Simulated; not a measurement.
# A convergence test on GeSe (Pnma): k mesh of the hybrid

How far can the k mesh of the hybrid be lowered for the gap of GeSe (Pnma)?

Main program and level: unnamed code; DFT, HSE06, plane waves, PAW.

The database entry behind the starting cell differs from later determinations by our own check (about 0.3 % short), so it need not match the best structure at ambient conditions.

## (1) Set-up

It takes space group Pnma (No. 62, orthorhombic). Conventional cell: a = 10.790 Å, b = 3.820 Å, c = 4.380 Å, α = 90.00°, β = 90.00°, γ = 90.00°. Nearest to Ge lie 3 Se at 2.54 to 2.58 Å. Nearest to Se lie 3 Ge at 2.54 to 2.58 Å. Farther neighbours and most contacts between anions are not listed.

The cell and positions come from the Crystallography Open Database and are kept as given unless a step says otherwise. The default PAW set here is soft_2. Its files were made with PBE.

## (2) k mesh of the hybrid: 1×2×2

Input file input.yaml:

```yaml
crystal:
  lattice:
    - [10.79, 0.0, 0.0]
    - [0.0, 3.82, 0.0]
    - [0.0, 0.0, 4.38]
  atoms:
    - { symbol: Ge, position: [0.121, 0.75, 0.894] }
    - { symbol: Ge, position: [0.621, 0.75, 0.606] }
    - { symbol: Ge, position: [0.379, 0.25, 0.394] }
    - { symbol: Ge, position: [0.879, 0.25, 0.106] }
    - { symbol: Se, position: [0.852, 0.75, 0.497] }
    - { symbol: Se, position: [0.352, 0.75, 0.003] }
    - { symbol: Se, position: [0.648, 0.25, 0.997] }
    - { symbol: Se, position: [0.148, 0.25, 0.503] }
kpoints:
  mp_grid: { grid: [1, 2, 2] }
  band_path:
    path:
      - [0.0, 0.0, 0.0]
      - [0.5, 0.0, 0.0]
      - [0.5, 0.5, 0.0]
      - [0.0, 0.5, 0.0]
      - [0.0, 0.0, 0.5]
      - [0.5, 0.0, 0.5]
      - [0.5, 0.5, 0.5]
      - [0.0, 0.5, 0.5]
      - [0.0, 0.0, 0.3333333333]
    npoints: 1
hamiltonian:
  xc: hse06
scf:
  occupations: { method: fixed }
  n_extra_bands: 6
output:
  eigenvalues: true
  write_density: true
  write_potential: true
  elf: true
  volumetric_format: npy
```

On the command line:

```
$ dft run input.yaml --threads 3 --pin off --max-ram 92160MiB --backend cuda --events-out ev --progress --plain --runs-dir out --devices 1 --max-vram 13GiB
```

Numbers of over 12 decimals in the logs are rounded to 6 here.

The program printed:

```text
scf.n_extra_bands = 6 over 60 filled bands (N_el = 120.0): the run solves 66 bands
exact exchange: scf.exx.singularity resolves to wigner_seitz, which cuts the screened interaction at the faces of the exchange supercell's Wigner-Seitz cell, so that each pair interacts once, at the shortest of its separations (the periodic images that this leaves out come, for a point-like exchange hole, to about 0.033 eV on a filled level). The cut falls within the interaction's reach, and what an exchange supercel [...]
GPUs: using 1 of 1 available (devices: 1).
Engine: dft, x86_64-unknown-linux-gnu
Pseudopotentials: kind: paw
Pseudopotential: Ge, paw, valence charge 14, recommended cutoff 420 eV (normal), Ge.paw
Pseudopotential: Se, paw, valence charge 16, recommended cutoff 420 eV (normal), Se.paw
Functional definition: HSE06
  parameter a = 0.25
  parameter omega = 0.11/bohr
  exchange = pbe_x - a*pbe_x_sr(omega) + a*exact_x_sr(omega)
  correlation = pbe_c
davidson cushion auto → on  (no smearing: the cushion is to keep the highest requested band from converging to the state above it; pin scf.eigensolver.cushion to override)
concurrent solve slots: 2 of 3 are kept, ahead of what memory takes: no pass of the eigensolver takes more rounds on 2
device memory: the entry about to start is reckoned to put 2.1 GiB on a device that reports 70.3 GiB free (of which the cap on the GPU budget leaves the run 13.0 GiB)
GPU FFT provider: cuFFT
GPU libraries: cuBLAS 13.8.2, cuFFT 12.4.0, cuSOLVER 12.3.4
Crystal: 8 atoms, lattice volume = 180.534 Å³
Basis set: ecut = 420 eV, 3547 PW (Γ)
Bands: 66, of which v1, the nominal top of the filled ones, is band 60 counted from 1 (59 counted from 0)
Symmetry: 8 space group operations
Space group: Pnma (ITA 62), of the structure as read, at distance tolerance 5.7e-5 Å
k-points: 4
Non-local potential: Ge, projectors of the file, l = 0: 2, l = 1: 2, l = 2: 3, l = 3: 1
Non-local potential: Se, projectors of the file, l = 0: 2, l = 1: 2, l = 2: 3, l = 3: 1
PAW form: soft (Blöchl's): semilocal exchange-correlation on the pseudo side does not see the compensation charge
PAW frozen core: Ge, regenerated for the run's functional, and the local potential with it (the file was generated under x = pbe(κ = 0.804, μ = 0.219515), c = pbe(β = 0.066725))
PAW frozen core: Se, regenerated for the run's functional, and the local potential with it (the file was generated under x = pbe(κ = 0.804, μ = 0.219515), c = pbe(β = 0.066725))
PAW one-centre angular grid: Ge, 590 points (default); XC on 64 Gauss nodes
PAW one-centre angular grid: Se, 590 points (default); XC on 64 Gauss nodes
Initial density: superposition of atomic densities (neutral atoms: chi_scale 0, normalization atom), corrected by the library's trained network
Initial wavefunctions: pseudopotential atomic-orbital guess
GPU buffer pool allocated for 60750 grid points (all kernels)
GPU transforms: local potential and band sums: pruned to the plane-wave sphere, on 75×25×30
Functional: x = pbe(κ = 0.804, μ = 0.219515), c = pbe(β = 0.066725), warm-up for x = pbe(κ = 0.804, μ = 0.219515) + 0.25 (exact − pbe) at short range (hse, ω = 0.207870 Å⁻¹), c = pbe(β = 0.066725); HSE06 as pw.x's `hse` composes it (authors' and Libxc's form: `xc: wpbeh`)
SCF iter   1: F=—  HF=-39056.515944 eV  |F-HF|=—  |Δ(HF+E_count)|=         —  Δρ=5.47e-3  dr2=1.14e-1  ethr=1.77e-3  ⟨swp⟩=6.0  Hψ=1014  notcnv=0
preconditioner: auto → none  [insulator: Δε(μ)=0.721 eV  Ē_g=17.503 eV  n_scr=56 (ndim 8)  ℏωp=24.7 eV  f_vac=0.000]
SCF iter   2: F=—  HF=-39056.489609 eV  |F-HF|=—  |Δ(HF+E_count)|=   2.63e-2  Δρ=2.44e-3  dr2=2.30e-2  ethr=9.53e-5  ⟨swp⟩=4.0  Hψ=687  notcnv=0
iter 3 solved again at ethr=1.78e-6 eV; its pass at ethr=1.91e-5 eV (dr2=2.13e-3 eV) is discarded
SCF iter   3: F=—  HF=-39056.484448 eV  |F-HF|=—  |Δ(HF+E_count)|=   5.16e-3  Δρ=1.01e-3  dr2=2.15e-3  ethr=1.78e-6  ⟨swp⟩=3.0  Hψ=1250  notcnv=0
[...]
SCF iter   6: F=—  HF=-39065.514230 eV  |F-HF|=—  |Δ(HF+E_count)|=   8.33e-4  Δρ=2.08e-4  dr2=9.80e-5  ethr=5.46e-8  ⟨swp⟩=4.0  Hψ=819  notcnv=0
SCF iter   7: F=-39065.514201 eV  HF=-39065.514201 eV  |F-HF|=7.40e-7  |Δ(HF+E_count)|=   2.84e-5  Δρ=3.13e-5  dr2=1.38e-5  ethr=5.46e-8  ⟨swp⟩=3.0  Hψ=664  notcnv=0
SCF 2 stopped early in 7 iterations: F = -39065.514201 eV  dr2 = 1.38e-5
  greatest PAW one-centre occupation: 1.000 electrons in one spin orbital (limit 2), on the Se atom at site 6 (counted from 0), in its partial waves of l = 2
hybrid outer 1: dexx = +4.261e-2 eV, tail = 3.95e-4 eV
GPU FFT provider: cuFFT
GPU libraries: cuBLAS 13.8.2, cuFFT 12.4.0, cuSOLVER 12.3.4
GPU buffer pool allocated for 60750 grid points (all kernels)
GPU transforms: local potential and band sums: pruned to the plane-wave sphere, on 75×25×30
Exchange kernel: α = 0.2500, screened, ω = 0.2079 Å⁻¹, Wigner–Seitz truncation, v(0) = 835.0993 eV·Å³, q-mesh 1×2×2, nearest image of the exchange supercell L = 7.64 Å, pair-density grid 48×18×20, without the augmentation charges, whose exchange is taken in its separable form by FFT convolution over the k-point mesh (sized by the pseudopotential files, 75×25×30 at the most), smooth part of the exact exchange by density-matrix convolution in up to 956.8 MiB of GPU memory as planned if the GPU has room (build and FFT work areas not counted)
Frozen-core exchange: fock
SCF iter   1: F=—  HF=-39065.514685 eV  |F-HF|=—  |Δ(HF+E_count)|=         —  Δρ=7.91e-5  dr2=1.48e-5  ethr=1.64e-6  ⟨swp⟩=2.5  Hψ=588  notcnv=0
preconditioner: auto → none  [insulator: Δε(μ)=1.274 eV  Ē_g=9.324 eV  n_scr=56 (ndim 8)  ℏωp=17.5 eV  f_vac=0.001]
SCF iter   2: F=—  HF=-39065.514690 eV  |F-HF|=—  |Δ(HF+E_count)|=   4.57e-6  Δρ=3.07e-5  dr2=3.56e-6  ethr=9.86e-9  ⟨swp⟩=4.0  Hψ=1039  notcnv=0
SCF iter   3: F=—  HF=-39065.514697 eV  |F-HF|=—  |Δ(HF+E_count)|=   6.96e-6  Δρ=2.43e-5  dr2=1.15e-6  ethr=1.23e-9  ⟨swp⟩=3.8  Hψ=773  notcnv=0
SCF iter   4: F=—  HF=-39065.514698 eV  |F-HF|=—  |Δ(HF+E_count)|=   1.21e-6  Δρ=1.51e-5  dr2=4.83e-7  ethr=7.93e-10  ⟨swp⟩=3.8  Hψ=690  notcnv=0
iter 5 solved again at ethr=1.87e-11 eV; its pass at ethr=3.86e-10 eV (dr2=2.24e-8 eV) is discarded
SCF iter   5: F=-39065.514698 eV  HF=-39065.514698 eV  |F-HF|=3.19e-8  |Δ(HF+E_count)|=   7.30e-8  Δρ=3.24e-6  dr2=2.89e-8  ethr=1.87e-11  ⟨swp⟩=3.0  Hψ=1326  notcnv=0
SCF 3 converged in 5 iterations: F = -39065.514698 eV  dr2 = 2.89e-8
[...]
hybrid outer 2: dexx = +1.208e-5 eV, tail = 3.44e-7 eV, Δε = 2.43e-3 eV (about 1.19e-4 eV left of the loop's levels)
the search or the solves at the SCF's close seem to have found levels that the self-consistency loop had missed (the run counts 1). By its estimate they hold under 1e-12 electrons; where the run keeps them, the occupations were computed again with them
device memory: the entry about to start is reckoned to put 1.2 GiB on a device that reports 51.9 GiB free (of which the cap on the GPU budget leaves the run 13.0 GiB)
NSCF: frozen V_eff on 9 k-points
hybrid SCF converged: 2 outer / 12 inner (+5 warm-up), last move |dexx| = 1.21e-5 eV, tail = 3.44e-7 eV
Stability not checked: this state was not tested for a lower state beside it, because the functional holds exact exchange (a hybrid, or Hartree-Fock), whose exchange loop this test does not read (fock_operator; see scf.lower_state_search)
Free energy (F): -39065.514697 eV
Frozen-core exchange: fock
Harris-Foulkes:  -39065.514698 eV  (|F-HF|=3.19e-8)
Internal energy: -39065.514697 eV  (E = F + TS)
E sigma→0 (E₀):  -39065.514697 eV
Fermi energy:    8.476289 eV
--- Per-component energies (eV) ---
  E_band       = -2392.025982
  E_kinetic    = 908.975653
  E_local      = -18642.390677  (includes V_loc(G=0)·N_el)
  E_nonlocal   = -725.708279
  E_hartree    = 8705.793939
  E_xc         = -578.748265
  E_vxc        = -522.394280  (∫ρ·V_xc dr)
  E_exx        = -489.878266  (= α·E_x^exact, valence–valence)
  E_paw        = -15356.901874  (= ΣΔE_a)
  E_vpaw       = 157.669315  (= ΣTr[D̂ρ^β])
  E_aug_tail   = -0.001213  (compensation charges beyond the density's cutoff)
  E_ewald      = -12880.910302
  E_core_change = -5.745414  (= ΣΔE_core)
  E_smearing   = -0.000000  (= −TS)
  E_closure    = -0.000000  (closes the sum)
  Σ components = -39065.514697   (vs F -39065.514697, Δ=0.00e0)
--- Band table (eV) ---
  k-point 0: bands = [... 56 lower, 7.0449, 7.3249, 7.6324, 8.4763, 9.7505, 11.8549, 12.0056, 12.0858, ... 2 higher]
  k-point 1: bands = [... 56 lower, 7.5746, 7.5746, 8.2153, 8.2153, 10.4984, 10.4984, 11.2687, 11.2687, ... 2 higher]
  k-point 2: bands = [... 56 lower, 6.9419, 6.9419, 7.2226, 7.2226, 10.2169, 10.2169, 10.4156, 10.4156, ... 2 higher]
  k-point 3: bands = [... 56 lower, 6.0468, 6.0468, 6.8261, 6.8261, 12.2360, 12.2360, 12.5586, 12.5586, ... 2 higher]
```

Run time: 17 s. Hardware: 1 × NVIDIA H100 80GB HBM3 (shared by 6 runs) with 3 threads of AMD EPYC 7R13 (Zen 3), shared host; peak memory 1.2 GiB; 17 s of CPU time.

Reading the cycles: dr2 is the Hartree energy of the density residual (eV), the measure of convergence; HF is the Harris–Foulkes estimate of the energy, which meets the free energy F at convergence.

Numbers from this step:

```
gap                     : 1.136 eV
valence top at          : k = (0.000, 0.000, 0.333)
conduction bottom at    : Γ
least direct gap        : 1.274 eV
exact-exchange fraction : 0.25
```

The gap is indirect, with the least direct gap 0.14 eV higher.

## (3) k mesh of the hybrid: 2×4×2

Changes to input.yaml since step 2:

```diff
@@ -15,3 +15,3 @@
 kpoints:
-  mp_grid: { grid: [1, 2, 2] }
+  mp_grid: { grid: [2, 4, 2] }
   band_path:
```

The program printed:

```text
[...]
GPUs: using 1 of 1 available (devices: 1).
[...]
GPU FFT provider: cuFFT
GPU libraries: cuBLAS 13.8.2, cuFFT 12.4.0, cuSOLVER 12.3.4
Crystal: 8 atoms, lattice volume = 180.534 Å³
Basis set: ecut = 420 eV, 3547 PW (Γ)
Bands: 66, of which v1, the nominal top of the filled ones, is band 60 counted from 1 (59 counted from 0)
Symmetry: 8 space group operations
[...]
k-points: 12 of 16
[...]
Fermi energy:    8.450755 eV
[...]
--- Band table (eV; the first three rows and the last of 12) ---
  k-point 0: bands = [... 56 lower, 7.0175, 7.3204, 7.5839, 8.4508, 9.7020, 11.7834, 11.9215, 12.0250, ... 2 higher]
  k-point 1: bands = [... 56 lower, 7.5756, 7.5756, 8.2227, 8.2227, 10.4424, 10.4424, 11.2428, 11.2428, ... 2 higher]
  k-point 2: bands = [... 56 lower, 6.6818, 7.6295, 7.7063, 7.9567, 10.2086, 10.2557, 11.1853, 11.7201, ... 2 higher]
  k-point 11: bands = [... 56 lower, 6.8578, 6.8578, 6.8578, 6.8578, 11.7344, 11.7344, 11.7344, 11.7344, ... 2 higher]
[key lines of the parts left out:]
Free energy (F): -39066.970658 eV
```

It took 32 s on 1 × NVIDIA H100 80GB HBM3 (shared by 6 runs) with 3 threads; peak memory 1.4 GiB.

This step gave:

```yaml
gap: 1.119 eV
valence_top_at: k = (0.000, 0.000, 0.333)
conduction_bottom_at: Γ
least_direct_gap: 1.251 eV
```

The gap is 1.119 eV, −0.016 eV from the run before at this level.

## (4) k mesh of the hybrid: 2×4×4

Changes to input.yaml since step 3:

```diff
@@ -15,3 +15,3 @@
 kpoints:
-  mp_grid: { grid: [2, 4, 2] }
+  mp_grid: { grid: [2, 4, 4] }
   band_path:
@@ -35,5 +35 @@
   eigenvalues: true
-  write_density: true
-  write_potential: true
-  elf: true
-  volumetric_format: npy
```

The program printed:

```text
[...]
GPUs: using 1 of 1 available (devices: 1).
[...]
GPU FFT provider: cuFFT
GPU libraries: cuBLAS 13.8.2, cuFFT 12.4.0, cuSOLVER 12.3.4
Crystal: 8 atoms, lattice volume = 180.534 Å³
Basis set: ecut = 420 eV, 3547 PW (Γ)
Bands: 66, of which v1, the nominal top of the filled ones, is band 60 counted from 1 (59 counted from 0)
Symmetry: 8 space group operations
[...]
k-points: 18 of 32
[...]
Fermi energy:    8.459044 eV
[...]
--- Band table (eV; the first three rows and the last of 18) ---
  k-point 0: bands = [... 56 lower, 7.0263, 7.3243, 7.5991, 8.4590, 9.7028, 11.7912, 11.9261, 12.0390, ... 2 higher]
  k-point 1: bands = [... 56 lower, 6.9683, 7.4694, 8.1890, 8.3467, 10.1462, 10.6623, 11.2491, 11.6031, ... 2 higher]
  k-point 2: bands = [... 56 lower, 7.5773, 7.5773, 8.2246, 8.2246, 10.4321, 10.4321, 11.2496, 11.2496, ... 2 higher]
  k-point 17: bands = [... 56 lower, 6.8534, 6.8534, 6.8534, 6.8534, 11.7366, 11.7366, 11.7366, 11.7366, ... 2 higher]
[key lines of the parts left out:]
Free energy (F): -39066.972655 eV
```

The job ended after 41 s (1 × NVIDIA H100 80GB HBM3 (shared by 6 runs) with 3 threads; peak memory 1.6 GiB).

This step gave:

```
gap                  : 1.128 eV
valence top at       : k = (0.000, 0.000, 0.333)
conduction bottom at : Γ
least direct gap     : 1.244 eV
```

The gap is 1.128 eV, +0.008 eV from the run before at this level.

## (5) k mesh of the hybrid: 2×6×4

Changes to input.yaml since step 4:

```diff
@@ -15,3 +15,3 @@
 kpoints:
-  mp_grid: { grid: [2, 4, 4] }
+  mp_grid: { grid: [2, 6, 4] }
   band_path:
```

The program printed:

```text
[...]
GPUs: using 1 of 1 available (devices: 1).
[...]
GPU FFT provider: cuFFT
GPU libraries: cuBLAS 13.8.2, cuFFT 12.4.0, cuSOLVER 12.3.4
Crystal: 8 atoms, lattice volume = 180.534 Å³
Basis set: ecut = 420 eV, 3547 PW (Γ)
Bands: 66, of which v1, the nominal top of the filled ones, is band 60 counted from 1 (59 counted from 0)
Symmetry: 8 space group operations
[...]
k-points: 24 of 48
[...]
Fermi energy:    8.459145 eV
[...]
--- Band table (eV; the first three rows and the last of 24) ---
  k-point 0: bands = [... 56 lower, 7.0316, 7.3292, 7.5994, 8.4591, 9.7039, 11.7897, 11.9232, 12.0352, ... 2 higher]
  k-point 1: bands = [... 56 lower, 6.9726, 7.4690, 8.1892, 8.3476, 10.1469, 10.6623, 11.2495, 11.6023, ... 2 higher]
  k-point 2: bands = [... 56 lower, 7.5768, 7.5768, 8.2257, 8.2257, 10.4314, 10.4314, 11.2491, 11.2491, ... 2 higher]
  k-point 23: bands = [... 56 lower, 6.8545, 6.8545, 6.8545, 6.8545, 11.7372, 11.7372, 11.7372, 11.7372, ... 2 higher]
[key lines of the parts left out:]
Free energy (F): -39066.945538 eV
```

It took 44 s on 1 × NVIDIA H100 80GB HBM3 (shared by 6 runs) with 3 threads; peak memory 1.8 GiB; 83 s of CPU time.

Numbers from this step:

| Quantity | Value |
| --- | --- |
| gap | 1.131 eV |
| valence top at | k = (0.000, 0.000, 0.333) |
| conduction bottom at | Γ |
| least direct gap | 1.245 eV |

The gap is 1.131 eV, +0.003 eV from the run before at this level.

## (6) The series

Differences are against the last row; a negative gap means that bands overlap, and a run with a band path holds that path's time. Times are wall times on 1 × NVIDIA H100 80GB HBM3 (shared by 6 runs) with 3 threads of AMD EPYC 7R13 (Zen 3), shared host, good to a factor of about two.

```csv
k mesh of the hybrid,gap (eV),direct gap (eV),gap error (eV),energy error (meV/atom),irreducible k,time
1×2×2,1.136,1.274,+0.005,+178.9,4,17 s
2×4×2,1.119,1.251,−0.011,−3.1,12,32 s
2×4×4,1.128,1.244,−0.003,−3.4,18,41 s
2×6×4,1.131,1.245,+0.000,+0.0,24,44 s
```

## (7) Outcome

| Property | Result |
| --- | --- |
| 1×2×2 | 1.136 eV |
| 2×4×2 | 1.119 eV |
| 2×4×4 | 1.128 eV |
| 2×6×4 | 1.131 eV |

**Reading.** The gap holds to 0.02 eV from 1×2×2 on, the cheapest setting tried. At 1×2×2 the gap is off by +0.005 eV and the energy by +179 meV/atom. The gap is read over the mesh and added points near the edges, so meshes differ mainly through the density and, for a hybrid, the exchange operator.

[Paths, hosts, dates, memory and timing lines, banners, echoed tables and standing remarks are left out of the program output.]

[Logs are printed without paths, hosts, clocks, repeated set-up lines and the standing remarks that a program may print on its own settings, such as how far it seeks lower states.]

[Runs of the session that timed out or met a known fault of the program may be left out.]

[Cells called generated may have been cut or substituted from an entry of the Crystallography Open Database or the Materials Project.]

[Hosts, paths, dates, database ids (printed as entryN), source tags and the programs' standing remarks are cut or masked in the printed files.]
